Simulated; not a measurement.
# Angle-resolved view of monolayer SrIF, part 2 of 4

Wanted: the bands by layer, the work function or ionisation potential, and valence spectra of monolayer SrIF.

DFT, PBEsol, plane-wave PAW, default files, scalar-relativistic (the session's first sound run).

So far, gap on the k-mesh (eV): step 3 (relaxing the atoms) 4.48.

### Step 4. Bands by layer

The main run: bands along the zone's path, the projected DOS and the planar potential.

Input file input.yaml:

```yaml
crystal:
  lattice:
    - [4.1284458058, 0.0, 0.0]
    - [0.0, 4.1284458058, 0.0]
    - [0.0, 0.0, 20.8657549463]
  atoms:
    - { symbol: I, position: [0.0, 0.5, 0.6434056259] }
    - { symbol: Sr, position: [0.5, 0.0, 0.5646012442] }
    - { symbol: F, position: [0.0, 0.0, 0.5] }
    - { symbol: F, position: [0.5, 0.5, 0.5] }
    - { symbol: Sr, position: [0.0, 0.5, 0.4353987558] }
    - { symbol: I, position: [0.5, 0.0, 0.3565943741] }
kpoints:
  mp_grid: { grid: [6, 6, 1] }
scf:
  occupations: { method: fermi_dirac, width: 0.02 }
  n_extra_bands: 10
hamiltonian:
  xc: pbesol
  pseudopotentials: { kind: paw }
output:
  forces: true
  write_potential: true
  volumetric_format: []
  efg: { contact_densities: true }
  dos:
    projected: true
    de: 0.05
    e_range: [-30, 12]
    method: { smearing: { sigma: 0.12, scheme: gaussian } }
  eigenstates:
    kpoints:
      - [0.5, 0.5, 0.0]
      - [0.475, 0.475, 0.0]
      - [0.45, 0.45, 0.0]
      - [0.425, 0.425, 0.0]
      - [0.4, 0.4, 0.0]
      - [0.375, 0.375, 0.0]
      # [... 40 more points ...]
      - [0.5, 0.42857143, 0.0]
      - [0.5, 0.46428571, 0.0]
    e_range: [-8.0, 6.0]
    unfold:
      supercell_matrix: [[1, 0, 0], [0, 1, 0], [0, 0, 1]]
      layers:
        axis: 3
        edges: [0.164893, 0.444776, 0.444876, 0.555124, 0.555224, 0.835107]
```

Launch:

```console
> dft run input.yaml --threads 2 --pin off --max-ram 6144MiB --backend cpu --events-out ev --progress --plain --runs-dir out
```

Numbers of over 12 decimals in the logs are rounded to 6 here.

Log:

```text
[...]
Sr, I: output.efg is read without spin–orbit coupling, which moves field gradients at and beside such atoms by some per cent and up to a factor of two; PAW files take it under magnetization.noncollinear and magnetization.spin_orbit
[...]
Crystal: 6 atoms, lattice volume = 355.637 Å³
Basis set: ecut = 420 eV, 6901 PW (Γ), exchange–correlation on 60×60×288 points (8 copies of the dense FFT grid, shifted against one another)
Bands: 44, of which v1, the nominal top of the filled ones, is band 34 counted from 1 (33 counted from 0)
Symmetry: 16 space group operations
[...]
k-points: 10 of 36
[...]
SCF iter   1: F=—  HF=-23461.472693 eV  |F-HF|=—  |Δ(HF+E_count)|=         —  Δρ=5.01e-3  dr2=6.16e-2  ethr=1.77e-3  ⟨swp⟩=15.5  Hψ=3048  notcnv=0  defer=1
[...]
SCF iter   8: F=-23461.461597 eV  HF=-23461.461597 eV  |F-HF|=4.26e-9  |Δ(HF+E_count)|=   1.71e-7  Δρ=5.61e-7  dr2=9.44e-10  ethr=3.44e-11  ⟨swp⟩=13.2  Hψ=3204  notcnv=0
SCF 1 converged in 8 iterations: F = -23461.461597 eV  dr2 = 9.44e-10
[...]
NSCF: frozen V_eff on 48 k-points
[...]
SCF converged after 8 iterations
an eigenvalue changed by more than its tolerance at an iteration that met the thresholds in force, so the SCF went on 1 time: the last check found none over its tolerance
Free energy (F): -23461.461597 eV
[...]
Internal energy: -23461.461597 eV  (E = F + TS)
E sigma→0 (E₀):  -23461.461597 eV
Fermi energy:    1.096678 eV
[...]
--- Forces (eV/Å), atoms counted from 1 ---
  atom   1  I      0.00000000    -0.00000000     0.07445723
  atom   2  Sr     0.00000000     0.00000000     0.04018649
  atom   3  F     -0.00000000     0.00000000     0.00000000
  atom   4  F     -0.00000000     0.00000000     0.00000000
  atom   5  Sr     0.00000000     0.00000000    -0.04018649
  atom   6  I      0.00000000     0.00000000    -0.07445723
  max |Σ_I F_I| component: 1.51e-28 eV/Å
--- PAW observables at the nuclei: V_zz in 10²¹ V/m², potentials from the cell's mean, atoms counted from 1 ---
  atom   1  I  V_zz =    -5.490045   η = 0.0000   by run symmetry: allowed
            electrostatic potential = -8880.616931 V   contact ρ = 1601669.821512 e/Å³
  atom   2  Sr V_zz =    +3.047713   η = 0.0000   by run symmetry: allowed
            electrostatic potential = -5500.550131 V   contact ρ = 400380.425633 e/Å³
  atom   3  F  V_zz =    +0.198269   η = 0.0000   by run symmetry: allowed
            electrostatic potential = -730.242660 V   contact ρ = 3109.147582 e/Å³
  atom   4  F  V_zz =    +0.198269   η = 0.0000   by run symmetry: allowed
            electrostatic potential = -730.242660 V   contact ρ = 3109.147582 e/Å³
  atom   5  Sr V_zz =    +3.047713   η = 0.0000   by run symmetry: allowed
            electrostatic potential = -5500.550131 V   contact ρ = 400380.425633 e/Å³
  atom   6  I  V_zz =    -5.490045   η = 0.0000   by run symmetry: allowed
            electrostatic potential = -8880.616931 V   contact ρ = 1601669.821512 e/Å³
--- Band table (eV; the first three rows and the last of 10) ---
  k-point 0: bands = [... 30 lower, -1.2449, -1.2449, -1.2155, -1.2155, 3.3144, 3.5398, 3.8504, 4.1548, ... 6 higher]
  k-point 1: bands = [... 30 lower, -1.8443, -1.7903, -1.2308, -1.1984, 3.6863, 4.0264, 4.3576, 4.6034, ... 6 higher]
  k-point 2: bands = [... 30 lower, -1.9312, -1.8360, -1.1963, -1.1688, 4.0421, 4.1927, 4.8296, 4.9751, ... 6 higher]
  k-point 9: bands = [... 30 lower, -2.8619, -2.8619, -1.7392, -1.7392, 3.9338, 3.9338, 5.4428, 5.4428, ... 6 higher]
```

It took 30 s on 2 threads of Arm Neoverse V1, shared host; peak memory 0.81 GiB; 58 s of CPU time.

Numbers from this step:

* free energy: -23461.4616 eV
* zero of energy: valence-band maximum
* share of occupied states in no projected shell: 0.0109 of the occupied states in the window

A(k,E), total over k along the path and E. Zero: valence-band maximum.

Ten even steps from '_' (0.0 eV⁻¹) to '@' (7.5 eV⁻¹), each cell a mean:
```
++==--::::--==**++++==------==++****++##%%%%##**++==++====++
....::----==++++**++==------==++**##**::....--++++==::::....
______....::--==++====------======::::==++++==--::....______
--------::::..__..--==========--::::::::::::::....::--------
____________________..::--::..______________________________
____________________________________________________________
____________________________________________________________
____________________________________________________________
____________________________________________________________
____________________________________________________________
____________________________________________________________
____________________________________________________________
________________..--**######++==----------==--::____________
--------====++%%@@##--::::::==++==----------==++##==--------
....::==**##**--::::::::::::::::==--..__________..--==::....
##****==::________________________..----------------==++**##
____________________________________________________________
____________________________________________________________
======----::::::::----------------::..______....----========
------==++**##**++--::::::::::----++##@@@@@@@@##++====------
----------------==++**********++++==--::::::::--====--------
____________________________________________________________
```
Columns: k along the path (Å⁻¹) from 0 to 2.60; rows upwards: E (eV) from -5.44 to 6.98.

A(k,E), top over k along the path and E. Zero: valence-band maximum.

Ten even steps from '_' (0.01 eV⁻¹) to '@' (3.44 eV⁻¹), each cell a mean:
```
----::..::::==++==--::::::::::--++====++****++++==--==------
__....::::::====++==--::::::--==++++++::....::------::....__
______....::::--====----::--------::::--====--::::..________
------::::....____::==----------::::::::::::......::::------
____________________..::--::..______________________________
____________________________________________________________
____________________________________________________________
____________________________________________________________
____________________________________________________________
____________________________________________________________
____________________________________________________________
____________________________________________________________
________________..--**######++================::____________
--------====++@@@@##--::::::==++==--==========**##++--------
....::==**%%**--::::::::::::::::==--..__________..--==--....
####**==::________________________..--------------====++####
____________________________________________________________
____________________________________________________________
____________________________________________________________
____________________________________________________________
____________________________________________________________
____________________________________________________________
```
Columns: k along the path (Å⁻¹) from 0 to 2.60; rows upwards: E (eV) from -5.44 to 6.98.

A(k,E), middle over k along the path and E. Zero: valence-band maximum.

Ten even steps from '0' (0.0 eV⁻¹) to '9' (7.0 eV⁻¹), each cell a mean:
```
211000111110001111123321111112
000111111100000112200001110000
000000011100000110011110000000
000000000000000000000000000000
000000000000000000000000000000
000000000000000000000000000000
000000000000000000000000000000
000000000000000000000000000000
000000000000000000000000000000
000000000000000000000000000000
000000000000000000000000000000
000000000000000000000000000000
000000000000000000000000000000
000000000000000000000000000000
000000000000000000000000000000
000000000000000000000000000000
000000000000000000000000000000
000000000000000000000000000000
554432222333333332100011334455
334456765322222335799997544333
333333334556666554322223444333
000000000000000000000000000000
```
Columns: k along the path (Å⁻¹) from 0 to 2.60; rows upwards: E (eV) from -5.44 to 6.98.

Peaks of A(k,E) at the labelled points: for each region the eleven nearest the zero at most, each over 6 % of that point's highest, and the highest may be left out; weight and spread sum the levels within three half widths or 0.3 eV, so near peaks share levels. Peaks of the spectral function, the first 40 of 71 rows:

| point | weight on | E (eV) | A (1/eV) | weight near the peak | rms spread of levels (eV) |
| --- | --- | --- | --- | --- | --- |
| M | total | -4.78 | 6.47 | 2 | 0 |
| M | total | -3.84 | 7.022 | 2 | 0 |
| M | total | -3.54 | 7.019 | 2 | 0 |
| M | total | -1.7 | 12.76 | 4 | 0.006 |
| M | total | -0.58 | 6.478 | 2 | 0 |
| M | total | 5.1 | 6.435 | 2 | 0 |
| M | total | 6.6 | 6.875 | 2 | 0 |
| M | total | 7.06 | 8.283 | 4 | 0.092 |
| M | top | -1.7 | 6.197 | 1.949 | 0.006 |
| M | top | -0.58 | 3.007 | 0.93 | 0 |
| M | top | 5.1 | 2.86 | 0.892 | 0 |
| M | top | 6.6 | 2.124 | 0.611 | 0 |
| M | top | 7.06 | 2.736 | 1.433 | 0.091 |
| M | middle | -4.78 | 6.068 | 1.881 | 0 |
| M | middle | -3.84 | 6.522 | 1.856 | 0 |
| M | middle | -3.54 | 6.862 | 1.979 | 0 |
| M | middle | -0.58 | 0.463 | 0.139 | 0 |
| M | middle | 5.1 | 0.713 | 0.216 | 0 |
| M | middle | 6.6 | 2.616 | 0.774 | 0 |
| M | middle | 7.04 | 2.804 | 1.13 | 0.087 |
| Γ | total | -4.58 | 9.457 | 4 | 0.125 |
| Γ | total | -4.32 | 4.401 | 3 | 0.127 |
| Γ | total | -3.54 | 6.507 | 2 | 0 |
| Γ | total | -1.26 | 3.456 | 1 | 0 |
| Γ | total | -0.82 | 3.577 | 1 | 0 |
| Γ | total | -0.06 | 12.51 | 4 | 0.015 |
| Γ | total | 4.48 | 3.931 | 2 | 0.113 |
| Γ | total | 4.7 | 4.171 | 2 | 0.113 |
| Γ | total | 5.02 | 4.015 | 2 | 0.152 |
| Γ | total | 5.32 | 3.88 | 1 | 0 |
| Γ | total | 5.76 | 3.785 | 1 | 0 |
| Γ | top | -4.6 | 0.411 | 0.168 | 0.125 |
| Γ | top | -1.26 | 1.612 | 0.471 | 0 |
| Γ | top | -0.82 | 1.588 | 0.442 | 0 |
| Γ | top | -0.06 | 6.131 | 1.964 | 0.015 |
| Γ | top | 4.48 | 1.671 | 0.826 | 0.113 |
| Γ | top | 4.7 | 1.67 | 0.826 | 0.113 |
| Γ | top | 5.02 | 1.675 | 0.854 | 0.152 |
| Γ | top | 5.32 | 1.654 | 0.434 | 0 |
| Γ | top | 5.76 | 1.401 | 0.369 | 0 |

The DOS has structure finer than the step of the table below, so its rows give means over 2 eV, whole bins alone (the curve runs from -24.5 to 6.64 eV). Peaks (eV: height): total -22.6: 12.7, -15.3: 32.2, -4.3: 13.1, -0.7: 18.3; F 2p -4.3: 12.2, -3.6: 7.68; I 5p -1.5: 7.04, -0.7: 17.2, -0.1: 5.23; I 5s -10.7: 10.9; Sr 5s -22.6: 0.565, -10.9: 0.432, 5.1: 1.28, 6.1: 1.43.

* holds the states left over by the projection beside any projected weight of its own. DOS against E, zero at the valence-band maximum; means over each step; 7 of 9 lines; values in states/eV/cell:

| E (eV) | total | F 2p | I 5p | I 5s | Sr 5s | Sr 4d* | Sr 5p |
| --- | --- | --- | --- | --- | --- | --- | --- |
| -22 | 2.00 | 7.8e-4 | 0.00111 | 4.4e-4 | 0.0709 | 0 | 0 |
| -20 | 0 | 0 | 0 | 0 | 0 | 0 | 0 |
| -18 | 0 | 0 | 0 | 0 | 0 | 0 | 0 |
| -16 | 5.58 | 0.0797 | 0.0247 | 0.0219 | 0.00883 | 0 | 0 |
| -14 | 0.425 | 0.00124 | 0.00189 | 9.2e-4 | 5.5e-4 | 0 | 0 |
| -12 | 0.0865 | 1.3e-4 | 7.4e-5 | 0.0768 | 0.00783 | 6.6e-5 | 0.00140 |
| -10 | 1.91 | 0.00160 | 0.00351 | 1.81 | 0.0633 | 0.00268 | 0.0274 |
| -8 | 0 | 0 | 0 | 0 | 0 | 0 | 0 |
| -6 | 0.00260 | 0.00232 | 5.6e-5 | 0 | 1.2e-4 | 4.5e-5 | 5.3e-5 |
| -4 | 6.00 | 5.61 | 0.0830 | 0.00918 | 0.0941 | 0.119 | 0.0771 |
| -2 | 2.18 | 0.0521 | 1.97 | 0.00647 | 0.0962 | 0.0379 | 0.0179 |
| 0 | 3.82 | 0.0736 | 3.60 | 0.00955 | 0.0386 | 0.0789 | 0.0133 |
| 2 | 0 | 0 | 0 | 0 | 0 | 0 | 0 |
| 4 | 0.219 | 0.00104 | 0.00235 | 0.00390 | 0.0403 | 0.169 | 2.0e-4 |

This run's widths, added to any smearing of the DOS itself: Gaussian 0.15 eV, Lorentzian 0.05 eV plus 0.08 an eV of depth. Intensity against binding energy, zero at the valence-band maximum; values in % of the maximum within 13 eV:

| binding energy (eV) | 21.2 eV | 150 eV | 1253.6 eV | 1486.7 eV | 5414.7 eV |
| --- | --- | --- | --- | --- | --- |
| -1 | 0.600 | 0.478 | 0.773 | 0.754 | 0.683 |
| 0 | 29.2 | 4.20 | 29.2 | 29.2 | 29.1 |
| 1 | 24.1 | 4.91 | 24.6 | 24.5 | 24.4 |
| 2 | 12.9 | 4.48 | 12.9 | 12.8 | 12.7 |
| 3 | 3.56 | 9.99 | 1.95 | 1.71 | 1.10 |
| 4 | 27.7 | 89.6 | 9.53 | 7.39 | 2.44 |
| 5 | 7.02 | 22.4 | 3.08 | 2.53 | 1.25 |
| 6 | 0.968 | 3.13 | 1.20 | 1.10 | 0.862 |
| 7 | 0.399 | 1.45 | 1.29 | 1.23 | 1.11 |
| 8 | 0.223 | 1.07 | 1.77 | 1.72 | 1.73 |
| 9 | 0.144 | 1.25 | 3.12 | 3.07 | 3.54 |
| 10 | - | 3.26 | 10.1 | 10.1 | 13.7 |
| 11 | - | 7.23 | 23.2 | 23.3 | 32.8 |
| 12 | - | 2.02 | 7.50 | 7.33 | 7.50 |
| 13 | - | 1.99 | 9.30 | 8.92 | 6.48 |
| 14 | - | 4.27 | 23.4 | 22.3 | 14.2 |
| 15 | - | 15.4 | 90.0 | 85.8 | 53.3 |
| 16 | - | 8.16 | 46.6 | 44.3 | 27.6 |
| 17 | - | 2.79 | 13.4 | 12.8 | 7.95 |
| 18 | - | 1.86 | 6.50 | 6.14 | 3.79 |
| 19 | - | 1.97 | 4.61 | 4.29 | 2.55 |
| 20 | - | 2.97 | 4.78 | 4.37 | 2.44 |
| 21 | - | 6.23 | 7.84 | 7.05 | 3.65 |
| 22 | - | 16.7 | 18.9 | 16.9 | 8.39 |
| 23 | - | 16.9 | 19.1 | 17.0 | 8.41 |
| 24 | - | 6.22 | 7.25 | 6.47 | 3.26 |

Maxima picked by a test of local sharpness, so broad peaks and shoulders can be missing; peaks within 0.45 eV of a curve's cut are left out. Valence peaks, by row:

| photon energy (eV) | binding energy (eV) | height (% of the maximum within 13 eV) | main shell | its share (%) |
| --- | --- | --- | --- | --- |
| 21.2 | 4.237 | 31.15 | F 2p | 92.54 |
| 21.2 | 1.487 | 41.02 | I 5p | 96.42 |
| 21.2 | 0.6371 | 100 | I 5p | 97.08 |
| 21.2 | 0.0371 | 33 | I 5p | 97.39 |
| 150 | 22.49 | 21.23 | F 2s | 98.62 |
| 150 | 15.24 | 17.18 | Sr 4p | 86.19 |
| 150 | 10.74 | 8.875 | I 5s | 90.83 |
| 150 | 4.187 | 100 | F 2p | 99.23 |
| 150 | 1.487 | 7.72 | I 5p | 56.69 |
| 150 | 0.6371 | 16.19 | I 5p | 66.33 |
| 150 | 0.0371 | 4.677 | I 5p | 76.05 |
| 1254 | 22.49 | 23.81 | F 2s | 93.66 |
| 1254 | 15.24 | 101.1 | Sr 4p | 97.99 |
| 1254 | 10.74 | 28.3 | I 5s | 91.13 |
| 1254 | 4.237 | 10.83 | F 2p | 74.68 |
| 1254 | 1.487 | 41.44 | I 5p | 96.18 |
| 1254 | 0.6371 | 100 | I 5p | 97.81 |
| 1254 | 0.0371 | 33.02 | I 5p | 98.07 |
| 1487 | 22.49 | 21.18 | F 2s | 93.17 |
| 1487 | 15.24 | 96.34 | Sr 4p | 98.05 |
| 1487 | 10.74 | 28.48 | I 5s | 91.63 |
| 1487 | 4.237 | 8.439 | F 2p | 68.93 |
| 1487 | 1.487 | 41.4 | I 5p | 96.52 |
| 1487 | 0.6371 | 100 | I 5p | 98.07 |
| 1487 | 0.0371 | 33.02 | I 5p | 98.33 |
| 5415 | 22.49 | 10.48 | F 2s | 90.47 |
| 5415 | 15.24 | 59.8 | Sr 4p | 97.44 |
| 5415 | 10.74 | 40.81 | I 5s | 96.15 |
| 5415 | 1.487 | 41.39 | I 5p | 97.06 |
| 5415 | 0.6371 | 100 | I 5p | 98.6 |
| 5415 | 0.0371 | 32.93 | I 5p | 99.14 |

From the valence-band maximum. The planar mean, electrostatic potential by z:

| z (Å) | planar mean, electrostatic potential (eV) |
| --- | --- |
| 0 | 6.71 |
| 1 | 6.71 |
| 2 | 6.71 |
| 3 | 6.71 |
| 4 | 6.71 |
| 5 | 6.68 |
| 6 | 6.02 |
| 7 | 0.706 |
| 8 | -1.67 |
| 9 | -10.2 |
| 10 | -1.88 |
| 11 | -1.17 |
| 12 | -9.04 |
| 13 | -1.23 |
| 14 | 1.10 |
| 15 | 6.25 |
| 16 | 6.69 |
| 17 | 6.71 |
| 18 | 6.71 |
| 19 | 6.71 |
| 20 | 6.71 |

The intensity has structure finer than the step of the table below, so its rows give means over 2 eV, whole bins alone (the curve runs from -24.5 to 1.44 eV). Peaks (eV: height): F K -4.2: 99.9; F K, E along x -4.2: 88.0; F K, E along y -4.2: 88.0; F K, E along z -4.2: 124.

Shapes are the site's partial DOS without matrix elements, which overweights lines from ligand s bands. The intensity by emission energy less the core level's binding energy, zero at the valence-band maximum; means over each step; values in % of the unpolarised maximum:

| emission energy less the core level's binding energy (eV) | F K | F K, E along x | F K, E along y | F K, E along z |
| --- | --- | --- | --- | --- |
| -22 | 0.0659 | 0.0686 | 0.0686 | 0.0606 |
| -20 | 0.0884 | 0.0900 | 0.0900 | 0.0852 |
| -18 | 0.166 | 0.169 | 0.169 | 0.158 |
| -16 | 0.722 | 0.746 | 0.746 | 0.673 |
| -14 | 0.512 | 0.523 | 0.523 | 0.488 |
| -12 | 0.313 | 0.315 | 0.315 | 0.310 |
| -10 | 0.494 | 0.496 | 0.496 | 0.489 |
| -8 | 1.14 | 1.15 | 1.15 | 1.12 |
| -6 | 8.60 | 9.19 | 9.19 | 7.41 |
| -4 | 67.8 | 67.2 | 67.2 | 69.0 |
| -2 | 6.15 | 6.25 | 6.25 | 5.95 |
| 0 | 1.93 | 1.71 | 1.71 | 2.37 |

Window up to 6.6 eV. Shell moments, by row:

| element | shell | occupied states an atom | centre of occupied part (eV) | rms width of occupied part (eV) | centre up to the window's top (eV) | rms width up to the window's top (eV) |
| --- | --- | --- | --- | --- | --- | --- |
| I | 5s | 1.939 | -10.68 | 1.131 | -10.38 | 2.473 |
| I | 5p | 5.683 | -1.014 | 1.249 | -0.8708 | 1.59 |
| Sr | 5s | 0.3805 | -8.158 | 7.851 | 0.9224 | 8.144 |
| Sr | 4p | 5.853 | -15.31 | 0.6639 | -15.31 | 0.6639 |
| Sr | 5p | 0.1371 | -4.913 | 3.283 | -4.573 | 3.744 |
| F | 2s | 1.94 | -22.2 | 1.9 | -21.72 | 4.097 |
| F | 2p | 5.823 | -4.23 | 1.46 | -4.148 | 1.712 |
| Sr | 4d* | 0.2389 | -2.633 | 1.945 | 5.533 | 1.915 |

[end of part 2 of 4]

[Logs are printed without paths, hosts, clocks, repeated set-up lines and the standing remarks that a program may print on its own settings, such as how far it seeks lower states.]

[Hosts, paths, dates, database ids (printed as entryN), source tags and the programs' standing remarks are cut or masked in the printed files.]

[Maps of the electrostatic potential energy from the program leave out the sawtooth potential of an applied field or a dipole correction, so their vacuum need not be flat; work functions include it.]
